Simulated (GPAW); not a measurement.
## BAs: plasmons and their dispersion

Wanted: the plasmon energy of BAs and how it moves with q.

Calculated with GPAW 26.7.0; DFT, LDA, plane-wave PAW (GPAW data sets), scalar-relativistic, RPA, finite momentum transfer.

**1. Starting point**

Symmetry: F-43m, No. 216, cubic system. Conventional cell: a = 4.777 Å, b = 4.777 Å, c = 4.777 Å, α = 90.00°, β = 90.00°, γ = 90.00°. Nearest to As lie 4 B at 2.07 Å. Nearest to B lie 4 As at 2.07 Å. Farther neighbours are not listed.

Coordinates:

```cif
data_structure
_symmetry_space_group_name_H-M 'P 1'
_symmetry_Int_Tables_number 1
_cell_length_a 3.3778
_cell_length_b 3.3778
_cell_length_c 3.3778
_cell_angle_alpha 60.000
_cell_angle_beta 60.000
_cell_angle_gamma 60.000
_cell_volume 27.25
loop_
_atom_site_label
_atom_site_type_symbol
_atom_site_fract_x
_atom_site_fract_y
_atom_site_fract_z
_atom_site_occupancy
As1 As 0.75000 0.75000 0.75000 1
B2 B 0.00000 0.00000 0.00000 1
```

**2. Bands for the response**

At the fixed density, many empty bands are solved on the mesh of the response, since the spectrum sums over them.

This step: DFT, LDA, plane-wave PAW (GPAW data sets), scalar-relativistic, bands at fixed density (GPAW 26.7.0).

Contents of nscf.py:

```python
from ase.dft.bandgap import bandgap
from gpaw import GPAW, FermiDirac

calc = GPAW('gs.gpw').fixed_density(kpts={'size': (12, 12, 12), 'gamma': True}, nbands=33, convergence={'bands': 27},
                                    occupations=FermiDirac(0.001), txt='nscf.txt')
print('gap (eV)', bandgap(calc, output=None)[0])
print('direct gap (eV)', bandgap(calc, direct=True, output=None)[0])
print('top band over the Fermi level (eV)', min(calc.get_eigenvalues(kpt=k)[26] for k in range(len(calc.get_ibz_k_points()))) - calc.get_fermi_level())
calc.write('full.gpw', mode='all')
```

Run with:

```sh
> OMP_NUM_THREADS=1 python nscf.py
```

Numbers of over 12 decimals in the logs are rounded to 6 here.

The log of the run:

```text
Diagonalizing LCAO Hamiltonian
Converting LCAO to pw mode
convergence criteria:
- Maximum integral of absolute [eigenst]ate change: 4e-08 eV^2 / valence electron
maximum number of iterations: 150

SCF iterations
|iter     |      energy | eigst |  dens |
|iter:   1||             | +3.60 |       |
|iter:   2||             | +1.97 |       |
|iter:   3||             | -0.09 |       |
[...]
|iter:   9||             | -6.69 |       |
|iter:  10||             | -7.31 |       |
|iter:  11||             | -7.77c|       |
SCF steps: 11
  __  _  _
 | _ |_)|_||  |
 |__||  | ||/\| - 26.7.0

Versions:
  Python: 3.12.14
  ASE:    3.29.0
  Numpy:  2.5.5
  Scipy:  1.18.1
  Libxc:  7.0.0

Input parameters:
  mode=PW(ecut=500.0),
  convergence={'bands': 27},
  gpts=array([18, 18, 18]),
  kpts=MonkhorstPack(size=(12, 12, 12), gamma=True),
  maxiter=150,
  nbands=33,
  occupations=Occupations(name='fermi-dirac', width=0.001, fixmagmom=False),
  parallel={},
  xc=XC(name='LDA')

--- standard output ---
gap (eV) 1.137572
direct gap (eV) 3.270399
top band over the Fermi level (eV) 37.392916
```

Run time: 39 s. Hardware: 1 thread of Arm Neoverse V1, shared host; peak memory 0.16 GiB.

Read-outs, printed or worked out from the files:

```
gap on the k-mesh      : 1.138 eV
direct gap on the mesh : 3.270 eV
```

**3. Loss at finite momentum**

At finite momentum transfer the loss function −Im 1/ε shows plasmons and single-particle transitions.

This step: DFT, LDA, plane-wave PAW (GPAW data sets), scalar-relativistic, RPA, finite momentum transfer (GPAW 26.7.0).

Contents of eels.py:

```python
import numpy as np
from gpaw.response.df import DielectricFunction

df = DielectricFunction('full.gpw', frequencies={'type': 'nonlinear', 'domega0': 0.03, 'omega2': 8},
                        ecut=50,
                        eta=0.15,
                        nbands=27,
                        txt='df.txt')
for i, q_c in enumerate([[0.0833333333, 0.0000000000, 0.0000000000], [0.1666666667, 0.0000000000, 0.0000000000], [0.2500000000, 0.0000000000, 0.0000000000], [0.3333333333, 0.0000000000, 0.0000000000], [0.4166666667, 0.0000000000, 0.0000000000]]):
    df.get_eels_spectrum(xc='RPA', q_c=np.array(q_c), filename=f'eels_{i}.csv')
```

Run with:

```sh
> OMP_NUM_THREADS=1 python eels.py
```

The log of the run:

```text
Using integrator: PointIntegrator
NonLinearFrequencyDescriptor(from 0.000 to 64.253 eV, 496 points)
Nonperiodic BCs:  [False False False]
Using integrator: PointIntegrator
NonLinearFrequencyDescriptor(from 0.000 to 64.253 eV, 496 points)
Nonperiodic BCs:  [False False False]

Calculating chi0 body with:
    Ground state adapter containing:
    Number of spins: 1
    Number of kpoints: 1728
    Number of irreducible kpoints: 72
    Number of completely occupied states: 4
    Number of partially occupied states: 4

    Linear response parametrization:
    q_c: [0.0833333333, 0.0, 0.0]
    Number of frequency points: 496
    Planewave cutoff: 50.0
    Number of bands: 27
    Number of planewaves: 18
    Broadening (eta): 0.15

Integrating chi0 body.

Symmetries of q_c:
    Direct symmetries (Uq -> q): 6
    Indirect symmetries (TUq -> q): 0
In total 6 allowed symmetries.

364 groups of equivalent kpoints. 78.935185% reduction.

Integral kind: spectral function
```

The job ended after 36 s (1 thread; peak memory 0.2 GiB).

Read-outs, printed or worked out from the files:

```
centre of weight of the strongest loss peak in the window : 21.90 eV
```

The loss function −Im 1/ε(q,E) has structure finer than the step of the table below, so its rows give means over 2 eV, whole bins alone (the curve runs from 0 to 36 eV). Peaks (eV: height): q = 0.19 Å⁻¹ 22.0: 3.89; q = 0.38 Å⁻¹ 21.8: 4.17; q = 0.57 Å⁻¹ 21.9: 3.94; q = 0.76 Å⁻¹ 22.2: 3.49; q = 0.95 Å⁻¹ 22.3: 2.36, 25.4: 2.32.

The momentum lies along (-0.58, 0.58, 0.58). The loss function −Im 1/ε(q,E) by energy loss; means over each step:

| energy loss (eV) | q = 0.19 Å⁻¹ | q = 0.38 Å⁻¹ | q = 0.57 Å⁻¹ | q = 0.76 Å⁻¹ | q = 0.95 Å⁻¹ |
| --- | --- | --- | --- | --- | --- |
| 2 | 0.00254 | 0.00301 | 0.00307 | 0.00250 | 0.00192 |
| 4 | 0.0194 | 0.0188 | 0.0179 | 0.0159 | 0.0132 |
| 6 | 0.0465 | 0.0394 | 0.0367 | 0.0374 | 0.0371 |
| 8 | 0.0864 | 0.0772 | 0.0660 | 0.0595 | 0.0581 |
| 10 | 0.171 | 0.147 | 0.130 | 0.117 | 0.107 |
| 12 | 0.272 | 0.290 | 0.269 | 0.230 | 0.189 |
| 14 | 0.468 | 0.426 | 0.413 | 0.402 | 0.365 |
| 16 | 0.818 | 0.719 | 0.599 | 0.497 | 0.414 |
| 18 | 1.58 | 1.29 | 0.969 | 0.703 | 0.535 |
| 20 | 2.51 | 2.20 | 1.75 | 1.33 | 0.990 |
| 22 | 3.61 | 3.76 | 3.55 | 2.89 | 2.12 |
| 24 | 2.18 | 2.24 | 2.45 | 2.52 | 2.12 |
| 26 | 0.723 | 0.855 | 1.10 | 1.49 | 1.85 |
| 28 | 0.445 | 0.515 | 0.645 | 0.855 | 1.15 |
| 30 | 0.326 | 0.351 | 0.407 | 0.543 | 0.805 |
| 32 | 0.221 | 0.243 | 0.292 | 0.373 | 0.537 |
| 34 | 0.171 | 0.188 | 0.217 | 0.270 | 0.340 |

**4. Outcome**

```json
{
 "centre of weight of the strongest loss peak in the window (loss at finite momentum, q = 0.19 per Å)": "21.9 eV"
}
```

What this shows: At q = 0.19 Å⁻¹ the loss function has distinct maxima near 22.0 eV and 23.1 eV. Loss at finite momentum: the centre of weight of the main loss peak, taken over the points above half height, moves from 21.9 eV at q = 0.19 Å⁻¹ to 22.9 eV at 0.76 Å⁻¹. Heights and fine structure depend on the k-mesh and the broadening typed. The window ends at 36 eV, and stronger loss can lie above it. Excitons are missing, and the LDA gap sets the onset of loss too low as a rule.

[Machine, clock and banner lines and Python warnings are left out of the logs.]

[Logs are printed without paths, hosts, clocks, repeated set-up lines and the standing remarks that a program may print on its own settings, such as how far it seeks lower states.]

[Hosts, paths, dates, database ids (printed as entryN), source tags and the programs' standing remarks are cut or masked in the printed files.]
